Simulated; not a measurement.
**One crystal, many levels of theory: Te2Mo (layers cut from the bulk crystal)**

What gap does each level of theory give for Te2Mo (layers cut from the bulk crystal), and in what time?

Method: density functionals, hybrids and G0W0, plane waves, PAW.

## Step 1: Set-up

The cell holds 6 atoms: 4 Te and 2 Mo. Its edges and angles: a = 3.439 Å, b = 3.439 Å, c = 43.800 Å, α = 90.0°, β = 90.0°, γ = 120.0°. It derives from Te2Mo. Regions: layer 1, 3 atoms (2 Te and 1 Mo); layer 2, 3 atoms (2 Te and 1 Mo). Vacuum lies along c.

Structure file:

```cif
data_structure
_symmetry_space_group_name_H-M 'P 1'
_symmetry_Int_Tables_number 1
_cell_length_a 3.4389
_cell_length_b 3.4389
_cell_length_c 43.8000
_cell_angle_alpha 90.000
_cell_angle_beta 90.000
_cell_angle_gamma 120.000
_cell_volume 448.59
loop_
_atom_site_label
_atom_site_type_symbol
_atom_site_fract_x
_atom_site_fract_y
_atom_site_fract_z
_atom_site_occupancy
Te1 Te 0.33333 0.66667 0.38242 1
Mo2 Mo 0.66667 0.33333 0.42384 1
Te3 Te 0.33333 0.66667 0.46535 1
Te4 Te 0.66667 0.33333 0.53465 1
Mo5 Mo 0.33333 0.66667 0.57616 1
Te6 Te 0.66667 0.33333 0.61758 1
```

The structure was relaxed with PBEsol-D3(BJ). At the settings of the band run the largest force is still 0.12 eV/Å. The runs that relaxed it are not among those shown. Spin-orbit coupling is left out unless a step names it. The default PAW set here is soft_2. Its files were made with PBE. The Coulomb interaction is cut off across the vacuum.

## Step 2: PBEsol on the 6×6×1 mesh

Levels along a band path and on the mesh show where this functional puts the band edges.

This step: DFT, PBEsol, plane waves, PAW.

input.yaml

```yaml
crystal:
  lattice:
    - [3.4389077306, 0.0, 0.0]
    - [-1.7194538653, 2.978181456, 0.0]
    - [0.0, 0.0, 43.8]
  atoms:
    - { symbol: Te, position: [0.3333333333, 0.6666666667, 0.3824180727] }
    - { symbol: Mo, position: [0.6666666667, 0.3333333333, 0.4238418147] }
    - { symbol: Te, position: [0.3333333333, 0.6666666667, 0.4653490213] }
    - { symbol: Te, position: [0.6666666667, 0.3333333333, 0.5346509787] }
    - { symbol: Mo, position: [0.3333333333, 0.6666666667, 0.5761581853] }
    - { symbol: Te, position: [0.6666666667, 0.3333333333, 0.6175819273] }
  periodic: [true, true, false]
kpoints:
  mp_grid: { grid: [6, 6, 1] }
  band_path:
    path:
      - [0, 0, 0]
      - [0.5, 0, 0]
      - [0.3333333333333, 0.3333333333333, 0]
      - [0, 0, 0]
    npoints: 6
hamiltonian:
  xc: pbesol
scf:
  occupations: { method: fermi_dirac, width: 0.02 }
  n_extra_bands: 6
output:
  eigenvalues: true
  forces: true
  stress: true
```

Started as:

```sh
$ dft run input.yaml --threads 32 --pin off --max-ram 129024MiB --backend cuda --events-out ev --progress --plain --runs-dir out --devices 1 --max-vram 157GiB  # rebuilt from the run's record
```

Numbers of over 12 decimals in the logs are rounded to 6 here.

What it wrote:

```text
scf.n_extra_bands = 6 over 46 filled bands (N_el = 92.0): the run solves 52 bands
GPUs: using 1 of 1 available (devices: 1).
Engine: dft, aarch64-unknown-linux-gnu
Pseudopotentials: kind: paw
Pseudopotential: Te, paw, valence charge 16, recommended cutoff 420 eV (normal), Te.paw
Pseudopotential: Mo, paw, valence charge 14, recommended cutoff 420 eV (normal), Mo.paw
Functional definition: PBEsol
  exchange = pbesol_x
  correlation = pbesol_c
device memory: the entry about to start is reckoned to put 12.7 GiB on a device that reports 182.5 GiB free (of which the cap on the GPU budget leaves the run 157.0 GiB)
GPU FFT provider: cuFFT
GPU libraries: cuBLAS 13.8.1, cuFFT 12.4.0, cuSOLVER 12.3.2
GPU matrix products: emulated (plane waves: as basis.precision tells), large ones in fixed point in workspaces of 1.00 GiB
Crystal: 6 atoms, lattice volume = 448.586 Å³
Basis set: ecut = 420 eV, 8715 PW (Γ), exchange–correlation on 48×48×600 points (8 copies of the dense FFT grid, shifted against one another)
Bands: 52, of which v1, the nominal top of the filled ones, is band 46 counted from 1 (45 counted from 0)
Symmetry: 12 space group operations
Space group: P-3m1 (ITA 164), of the structure as read, at distance tolerance 7.7e-5 Å
k-points: 7 of 36
Non-local potential: Te, projectors of the file, l = 0: 2, l = 1: 2, l = 2: 2, l = 3: 2
Non-local potential: Mo, projectors of the file, l = 0: 3, l = 1: 2, l = 2: 2, l = 3: 1
PAW form: soft (Blöchl's): semilocal exchange-correlation on the pseudo side does not see the compensation charge
PAW frozen core: Te, regenerated for the run's functional, and the local potential with it (the file was generated under x = pbe(κ = 0.804, μ = 0.219515), c = pbe(β = 0.066725))
PAW frozen core: Mo, regenerated for the run's functional, and the local potential with it (the file was generated under x = pbe(κ = 0.804, μ = 0.219515), c = pbe(β = 0.066725))
PAW one-centre angular grid: Te, 590 points (default); XC on 64 Gauss nodes
PAW one-centre angular grid: Mo, 590 points (default); XC on 64 Gauss nodes
Initial density: superposition of atomic densities (neutral atoms: chi_scale 0, normalization atom), corrected by the library's trained network
Initial wavefunctions: pseudopotential atomic-orbital guess
GPU buffer pool allocated for 172800 grid points (all kernels)
GPU transforms: local potential and band sums: pruned to the plane-wave sphere, on 24×24×300
Functional: x = pbesol(κ = 0.804, μ = 0.123457), c = pbesol(β = 0.046)
SCF iter   1: F=—  HF=-37402.568544 eV  |F-HF|=—  |Δ(HF+E_count)|=         —  Δρ=3.48e-3  dr2=1.16e-1  ethr=1.77e-3  ⟨swp⟩=15.6  Hψ=2245  notcnv=0
preconditioner: auto → Resta (q_TF=auto, 2.095 Å⁻¹)  ε∞=3.5  [insulator: Δε(μ)=0.711 eV  Ē_g=6.642 eV  σ=0.020 eV  W_gap=1.00  n_scr=28 (ndim 8)  ℏωp=10.5 eV  f_vac=0.675  D(μ)=0.00/eV (n_scr^D=0)  ε∞_Penn≈3.5  vacuum switching on, ρ_ref=3.2e-3 e/Å³]
SCF iter   2: F=—  HF=-37402.568339 eV  |F-HF|=—  |Δ(HF+E_count)|=   2.05e-4  Δρ=2.14e-3  dr2=1.36e-1  ethr=1.26e-4  ⟨swp⟩=4.4  Hψ=777  notcnv=0  defer=10
SCF iter   3: F=—  HF=-37402.559938 eV  |F-HF|=—  |Δ(HF+E_count)|=   8.40e-3  Δρ=1.21e-3  dr2=6.68e-3  ethr=1.26e-4  ⟨swp⟩=3.0  Hψ=538  notcnv=0  defer=10
SCF iter   4: F=—  HF=-37402.560983 eV  |F-HF|=—  |Δ(HF+E_count)|=   1.05e-3  Δρ=2.48e-4  dr2=1.67e-4  ethr=7.26e-6  ⟨swp⟩=3.4  Hψ=649  notcnv=0  defer=10
SCF iter   5: F=—  HF=-37402.560900 eV  |F-HF|=—  |Δ(HF+E_count)|=   8.38e-5  Δρ=4.80e-5  dr2=2.33e-5  ethr=1.82e-7  ⟨swp⟩=4.3  Hψ=896  notcnv=0  defer=10
SCF iter   6: F=—  HF=-37402.561593 eV  |F-HF|=—  |Δ(HF+E_count)|=   6.94e-4  Δρ=3.03e-5  dr2=1.54e-5  ethr=2.53e-8  ⟨swp⟩=4.1  Hψ=822  notcnv=0  defer=10
SCF iter   7: F=—  HF=-37402.561594 eV  |F-HF|=—  |Δ(HF+E_count)|=   3.82e-7  Δρ=2.63e-5  dr2=1.19e-5  ethr=1.67e-8  ⟨swp⟩=2.9  Hψ=507  notcnv=0  defer=10
SCF iter   8: F=—  HF=-37402.561593 eV  |F-HF|=—  |Δ(HF+E_count)|=   7.60e-7  Δρ=6.88e-6  dr2=7.33e-7  ethr=1.29e-8  ⟨swp⟩=2.7  Hψ=500  notcnv=0  defer=10
SCF iter   9: F=—  HF=-37402.561593 eV  |F-HF|=—  |Δ(HF+E_count)|=   1.23e-7  Δρ=4.42e-6  dr2=2.84e-7  ethr=7.97e-10  ⟨swp⟩=3.3  Hψ=609  notcnv=0  defer=10
SCF iter  10: F=-37402.561593 eV  HF=-37402.561593 eV  |F-HF|=9.90e-9  |Δ(HF+E_count)|=   3.84e-8  Δρ=6.25e-7  dr2=5.26e-9  ethr=1.09e-10  ⟨swp⟩=14.7  Hψ=1989  notcnv=0
SCF 1 converged in 10 iterations: F = -37402.561593 eV  dr2 = 5.26e-9
[...]
device memory: the entry about to start is reckoned to put 4.1 GiB on a device that reports 182.5 GiB free (of which the cap on the GPU budget leaves the run 157.0 GiB)
NSCF: frozen V_eff on 19 k-points, pencils in batches of 32, up to order 232
SCF converged after 10 iterations
Free energy (F): -37402.561593 eV
Harris-Foulkes:  -37402.561593 eV  (|F-HF|=9.90e-9)
Internal energy: -37402.561593 eV  (E = F + TS)
E sigma→0 (E₀):  -37402.561593 eV
Fermi energy:    -4.225872 eV
--- Per-component energies (eV) ---
  E_band       = -2725.489938
  E_kinetic    = 1616.026399
  E_local      = -506846.826405  (includes V_loc(G=0)·N_el)
  E_nonlocal   = -938.904373
  E_hartree    = 253069.102296
  E_xc         = -862.735657
  E_vxc        = -879.529994  (∫ρ·V_xc dr)
  E_paw        = -24628.899416  (= ΣΔE_a)
  E_vpaw       = -1814.421954  (= ΣTr[D̂ρ^β])
  E_aug_tail   = -0.000620  (compensation charges beyond the density's cutoff)
  E_ewald      = 241187.758324
  E_core_change = 1.917859  (= ΣΔE_core)
  E_smearing   = -0.000000  (= −TS)
  E_closure    = -0.000000  (closes the sum)
  Σ components = -37402.561593   (vs F -37402.561593, Δ=0.00e0)
--- Forces (eV/Å), atoms counted from 1 ---
  atom   1  Te     0.00000000    -0.00000000    -0.11754624
  atom   2  Mo     0.00000000     0.00000000    -0.08534683
  atom   3  Te     0.00000000    -0.00000000    -0.03940940
  atom   4  Te     0.00000000     0.00000000     0.03940940
  atom   5  Mo     0.00000000    -0.00000000     0.08534683
  atom   6  Te    -0.00000000     0.00000000     0.11754624
  max |Σ_I F_I| component: 2.78e-17 eV/Å
--- 2D stress c σ (N/m, compression-positive) ---
        4.502576       0.000000       0.000000
       -0.000000       4.502576       0.000000
        0.000000       0.000000       0.000000
  P = ½ c Tr σ = 4.5026 N/m
--- Band table (eV; the first three rows and the last of 7) ---
[... rows of the band table ...]
  ° read free of the cell's end (the report's vacuum.weakly_bound_levels)
```

Elapsed: 1.7 s, on 1 × NVIDIA GB200 with 32 threads of Arm Neoverse V2, shared host; peak memory 1.2 GiB.

Reading the cycles: dr2 is the Hartree energy of the density residual (eV), the measure of convergence; HF is the Harris–Foulkes estimate of the energy, which meets the free energy F at convergence.

Numbers from this step:

```yaml
filled_bands: 46
gap: 0.7385 eV
valence_top_at: Γ
conduction_bottom_at: k = (0.222, 0.222, 0.000)
least_direct_gap: 1.260 eV
cell_height: 43.8 Å
thickness_between_outer_atoms: 10.30 Å
ionisation_potential_top_face: 4.585 eV
electron_affinity_top_face: 3.846 eV
```

Over mesh and path the gap is 0.738 eV, from k = Γ to k = (0.222, 0.222, 0.000). The least direct gap found is 1.260 eV, at k = (0.333, 0.333, 0.000). On the 6×6×1 mesh alone the same run gives 0.754 eV, so that mesh misses an edge of PBEsol: 0.754 − 0.738 = +0.016 eV.

## Step 3: PBEsol+SOC on the 6×6×1 mesh

This run has two-component orbitals with spin-orbit coupling.

This step: DFT, PBEsol with spin-orbit coupling, plane waves, PAW.

input.yaml: that of step 2 with these lines changed.

```diff
@@ -17,7 +17,7 @@
     path:
-      - [0, 0, 0]
-      - [0.5, 0, 0]
-      - [0.3333333333333, 0.3333333333333, 0]
-      - [0, 0, 0]
-    npoints: 6
+      - [0.0, 0.0, 0.0]
+      - [0.5, 0.0, 0.0]
+      - [0.3333333333, 0.3333333333, 0.0]
+      - [0.2222222222, 0.2222222222, 0.0]
+    npoints: 1
 hamiltonian:
@@ -26,3 +26,6 @@
   occupations: { method: fermi_dirac, width: 0.02 }
-  n_extra_bands: 6
+  n_extra_bands: 12
+magnetization:
+  noncollinear: true
+  spin_orbit: true
 output:
```

What it wrote:

```text
[...]
GPUs: using 1 of 1 available (devices: 1).
[...]
non-collinear run that drives no moment, with spin-orbit: no starting moment large enough to seed its density (crystal.atoms[].spin), no starting occupations that ask for one, no magnetisation constraint and no magnetic field, so the semilocal B_xc is pinned to zero
[...]
GPU FFT provider: cuFFT
GPU libraries: cuBLAS 13.8.1, cuFFT 12.4.0, cuSOLVER 12.3.2
[...]
Crystal: 6 atoms, lattice volume = 448.586 Å³
Basis set: ecut = 420 eV, 8715 PW (Γ), exchange–correlation on 48×48×600 points (8 copies of the dense FFT grid, shifted against one another)
Bands: 104, of which v1, the nominal top of the filled ones, is band 92 counted from 1 (91 counted from 0)
Symmetry: 12 space group operations + 12 with time reversal
[...]
k-points: 7 of 36
[...]
site 5: m = (+0.0000, +0.0000, +0.0000) μB, |m| = 0.0000 μB  (R = 1.11 Å)
Free energy (F): -37415.448899 eV
[...]
Internal energy: -37415.448899 eV  (E = F + TS)
E sigma→0 (E₀):  -37415.448899 eV
Fermi energy:    -4.207531 eV
[...]
--- Forces (eV/Å), atoms counted from 1 ---
  atom   1  Te     0.00000000    -0.00000000    -0.12960201
  atom   2  Mo    -0.00000000     0.00000000    -0.08587410
  atom   3  Te     0.00000000    -0.00000000    -0.02803930
  atom   4  Te    -0.00000000     0.00000000     0.02803930
  atom   5  Mo    -0.00000000    -0.00000000     0.08587410
  atom   6  Te    -0.00000000     0.00000000     0.12960201
  max |Σ_I F_I| component: 2.78e-17 eV/Å
--- 2D stress c σ (N/m, compression-positive) ---
        4.596768       0.000000       0.000000
        0.000000       4.596768       0.000000
        0.000000       0.000000       0.000000
  P = ½ c Tr σ = 4.5968 N/m
--- Band table (eV; the first three rows and the last of 7) ---
[... rows of the band table ...]
  ° read free of the cell's end (the report's vacuum.weakly_bound_levels)
[key lines of the parts left out:]
SCF converged after 12 iterations
Magnetization: |M| = 0.0000 μB,  M = (+0.0000, +0.0000, +0.0000) μB
```

Elapsed: 2 s, on 1 × NVIDIA GB200 with 32 threads; peak memory 1.4 GiB.

Numbers from this step:

- gap: 0.7431 eV
- valence top at: Γ
- conduction bottom at: k = (0.222, 0.222, 0.000)
- least direct gap: 1.190 eV
- cell height: 43.8 Å
- thickness between outer atoms: 10.30 Å
- ionisation potential (top face): 4.571 eV
- electron affinity (top face): 3.827 eV

Over mesh and listed points the gap is 0.743 eV, from k = Γ to k = (0.222, 0.222, 0.000). The least direct gap found is 1.190 eV, at k = (0.333, 0.333, 0.000). On the 6×6×1 mesh alone the same run gives 0.762 eV, so that mesh misses an edge of PBEsol+SOC: 0.762 − 0.743 = +0.019 eV. PBEsol+SOC against PBEsol: 0.743 − 0.738 = +0.005 eV, with the same mesh, set of files (read in its fully relativistic form for the spin-orbit run) and cutoff, and both edges at the same k points. The spin-orbit run sees mesh and listed points alone, so its gap is an upper bound: the coupling can move an edge off these points, and the change over the zone, its sign included where it is small, is not known.

## Step 4: r2SCAN on the 6×6×1 mesh

r2SCAN is a meta-GGA: it depends on the kinetic-energy density as well as on the density and its gradient.

This step: DFT, r2SCAN, plane waves, PAW.

input.yaml: that of step 3 with these lines changed.

```diff
@@ -23,9 +23,6 @@
 hamiltonian:
-  xc: pbesol
+  xc: r2scan
 scf:
-  occupations: { method: fermi_dirac, width: 0.02 }
-  n_extra_bands: 12
-magnetization:
-  noncollinear: true
-  spin_orbit: true
+  occupations: { method: fixed }
+  n_extra_bands: 6
 output:
```

What it wrote:

```text
[...]
GPUs: using 1 of 1 available (devices: 1).
[...]
GPU FFT provider: cuFFT
GPU libraries: cuBLAS 13.8.1, cuFFT 12.4.0, cuSOLVER 12.3.2
[...]
Crystal: 6 atoms, lattice volume = 448.586 Å³
Basis set: ecut = 500 eV, 11427 PW (Γ), exchange–correlation on 108×108×1280 points (64 copies of the dense FFT grid, shifted against one another)
[...]
atom   6  Te    -0.00000000     0.00000000     0.28691137
  max |Σ_I F_I| component: 3.47e-18 eV/Å
--- 2D stress c σ (N/m, compression-positive) ---
       10.405209       0.000000       0.000000
       -0.000000      10.405209       0.000000
        0.000000       0.000000       0.000000
  P = ½ c Tr σ = 10.4052 N/m
--- Band table (eV; the first three rows and the last of 7) ---
[... rows of the band table ...]
  ° read free of the cell's end (the report's vacuum.weakly_bound_levels)
[key lines of the parts left out:]
SCF converged after 9 iterations
Free energy (F): -37915.899153 eV
Fermi energy:    -4.669951 eV
```

Wall time 1.8 s (1 × NVIDIA GB200 with 32 threads); peak memory 1.7 GiB.

Numbers from this step:

```yaml
gap: 0.8786 eV
valence_top_at: Γ
conduction_bottom_at: k = (0.222, 0.222, 0.000)
least_direct_gap: 1.354 eV
ionisation_potential_top_face: 4.670 eV
electron_affinity_top_face: 3.791 eV
```

Over mesh and listed points the gap is 0.879 eV, from k = Γ to k = (0.222, 0.222, 0.000). The least direct gap found is 1.354 eV, at k = (0.333, 0.333, 0.000). On the 6×6×1 mesh alone the same run gives 0.897 eV, so that mesh misses an edge of r2SCAN: 0.897 − 0.879 = +0.018 eV. r2SCAN against PBEsol: 0.879 − 0.738 = +0.141 eV. The runs also differ in plane-wave cutoff (420 eV and 500 eV), so how much of this comes from the functional alone is not known.

## Step 5: HSE06 on the 6×6×1 mesh

HSE06 mixes in a quarter of exact exchange at short range.

This step: DFT, HSE06, plane waves, PAW.

input.yaml: that of step 4 with these lines changed.

```diff
@@ -23,3 +23,3 @@
 hamiltonian:
-  xc: r2scan
+  xc: hse06
 scf:
@@ -29,3 +29 @@
   eigenvalues: true
-  forces: true
-  stress: true
```

What it wrote:

```text
[...]
GPUs: using 1 of 1 available (devices: 1).
[...]
davidson cushion auto → on  (no smearing: the cushion is to keep the highest requested band from converging to the state above it; pin scf.eigensolver.cushion to override)
[...]
GPU FFT provider: cuFFT
GPU libraries: cuBLAS 13.8.1, cuFFT 12.4.0, cuSOLVER 12.3.2
[...]
Crystal: 6 atoms, lattice volume = 448.586 Å³
Basis set: ecut = 420 eV, 8715 PW (Γ)
[...]
Free energy (F): -37854.967112 eV
Frozen-core exchange: fock
[...]
Internal energy: -37854.967112 eV  (E = F + TS)
E sigma→0 (E₀):  -37854.967112 eV
Fermi energy:    -4.829197 eV
[...]
--- Band table (eV; the first three rows and the last of 7) ---
[... rows of the band table ...]
  the weakly bound empty levels are not read free of the cell's end (exact_exchange)
```

Wall time 6.9 s (1 × NVIDIA GB200 with 32 threads); peak memory 2.7 GiB; 51 s of CPU time.

This step gave:

```yaml
gap: 1.146 eV
valence_top_at: Γ
conduction_bottom_at: k = (0.222, 0.222, 0.000)
least_direct_gap: 1.724 eV
ionisation_potential_top_face: 4.829 eV
electron_affinity_top_face: 3.683 eV
exact_exchange_fraction: 0.25
```

Over mesh and listed points the gap is 1.146 eV, from k = Γ to k = (0.222, 0.222, 0.000). The least direct gap found is 1.724 eV, at k = (0.333, 0.333, 0.000). On the 6×6×1 mesh alone the same run gives 1.172 eV, so that mesh misses an edge of HSE06: 1.172 − 1.146 = +0.026 eV. HSE06 against PBEsol: 1.146 − 0.738 = +0.408 eV, with the same mesh, files and cutoff, and both edges at the same k points.

## Step 6: G0W0@PBEsol, 9×9×1 mesh, 1018 empty bands, screening to 100 eV

G0W0 replaces the xc potential by a self-energy built once from the orbitals of the start. Levels are corrected in the window of bands that the input names, at points of the mesh.

This step: G0W0 on PBEsol, plane waves, PAW.

input.yaml: that of step 5 with these lines changed.

```diff
@@ -14,16 +14,13 @@
 kpoints:
-  mp_grid: { grid: [6, 6, 1] }
-  band_path:
-    path:
-      - [0.0, 0.0, 0.0]
-      - [0.5, 0.0, 0.0]
-      - [0.3333333333, 0.3333333333, 0.0]
-      - [0.2222222222, 0.2222222222, 0.0]
-    npoints: 1
+  mp_grid: { grid: [9, 9, 1] }
 hamiltonian:
-  xc: hse06
+  xc: pbesol
 scf:
   occupations: { method: fixed }
-  n_extra_bands: 6
-output:
-  eigenvalues: true
+  convergence: { dr2_threshold: 1.0e-10 }
+gw:
+  n_empty_bands: 1018
+  ecut_chi: 100.0
+  qp_bands: [v2, c2]
+  qp_kpoints: band_edges
+  screening: { model: contour_deformation }
```

What it wrote:

```text
GPUs: using 1 of 1 available (devices: 1).
[...]
Crystal: 6 atoms, lattice volume = 448.586 Å³
Basis set: ecut = 420 eV, 8715 PW (Γ)
Bands: 56, of which v1, the nominal top of the filled ones, is band 46 counted from 1 (45 counted from 0)
Symmetry: 12 space group operations
[...]
k-points: 12 of 81
[...]
1    48     -2.1403   -12.6463    -4.0076   -17.0139  0.7156    -1.7754    -1.7803  root
[...]
11    45     -5.0422   -17.6747     0.2872   -17.4469  0.7093    -4.9828    -4.9827  root
    11    46     -4.8128   -18.1864     0.1210   -18.1610  0.7089    -4.7173    -4.7170  root
    11    47     -3.5508   -15.3821    -3.9577   -19.8546  0.7020    -3.0276    -3.0361  root
    11    48     -3.5508   -15.3821    -3.9577   -19.8546  0.7020    -3.0276    -3.0361  root
[key lines of the parts left out:]
SCF converged after 13 iterations
Free energy (F): -37402.562163 eV
Fermi energy:    -4.584793 eV
```

The job ended after 56 s (1 × NVIDIA GB200 with 32 threads; peak memory 5.6 GiB).

Numbers from this step:

```yaml
bands_summed: 1064
plane_waves_in_the_screening_matrix: 1013
g0w0_gap_over_the_corrected_points: 1.197 eV
k_of_the_valence_top: 0, 0, 0
k_of_the_conduction_bottom: 0.2222, 0.2222, 0
starting_gap_on_the_mesh: 0.7370 eV
z_at_the_valence_top: 0.7322
z_at_the_conduction_bottom: 0.7233
least_direct_g0w0_gap_over_the_corrected_points: 1.681 eV
```

Over 10 of 12 irreducible mesh points the G0W0 gap is 1.197 eV, from k = Γ to k = (0.222, 0.222, 0.000). The PBEsol gap of this run on the mesh is 0.737 eV. The two states that bound the G0W0 gap lie that far apart at the start, so the correction of the gap is 1.197 − 0.737 = +0.460 eV.

[end of part 1 of 2]

[Paths, hosts, dates, memory and timing lines, banners, echoed tables and standing remarks are left out of the program output.]

[Logs are printed without paths, hosts, clocks, repeated set-up lines and the standing remarks that a program may print on its own settings, such as how far it seeks lower states.]

[Runs of the session that timed out or met a known fault of the program may be left out.]

[Cells called generated may have been cut or substituted from an entry of the Crystallography Open Database or the Materials Project.]

[Hosts, paths, dates, database ids (printed as entryN), source tags and the programs' standing remarks are cut or masked in the printed files.]
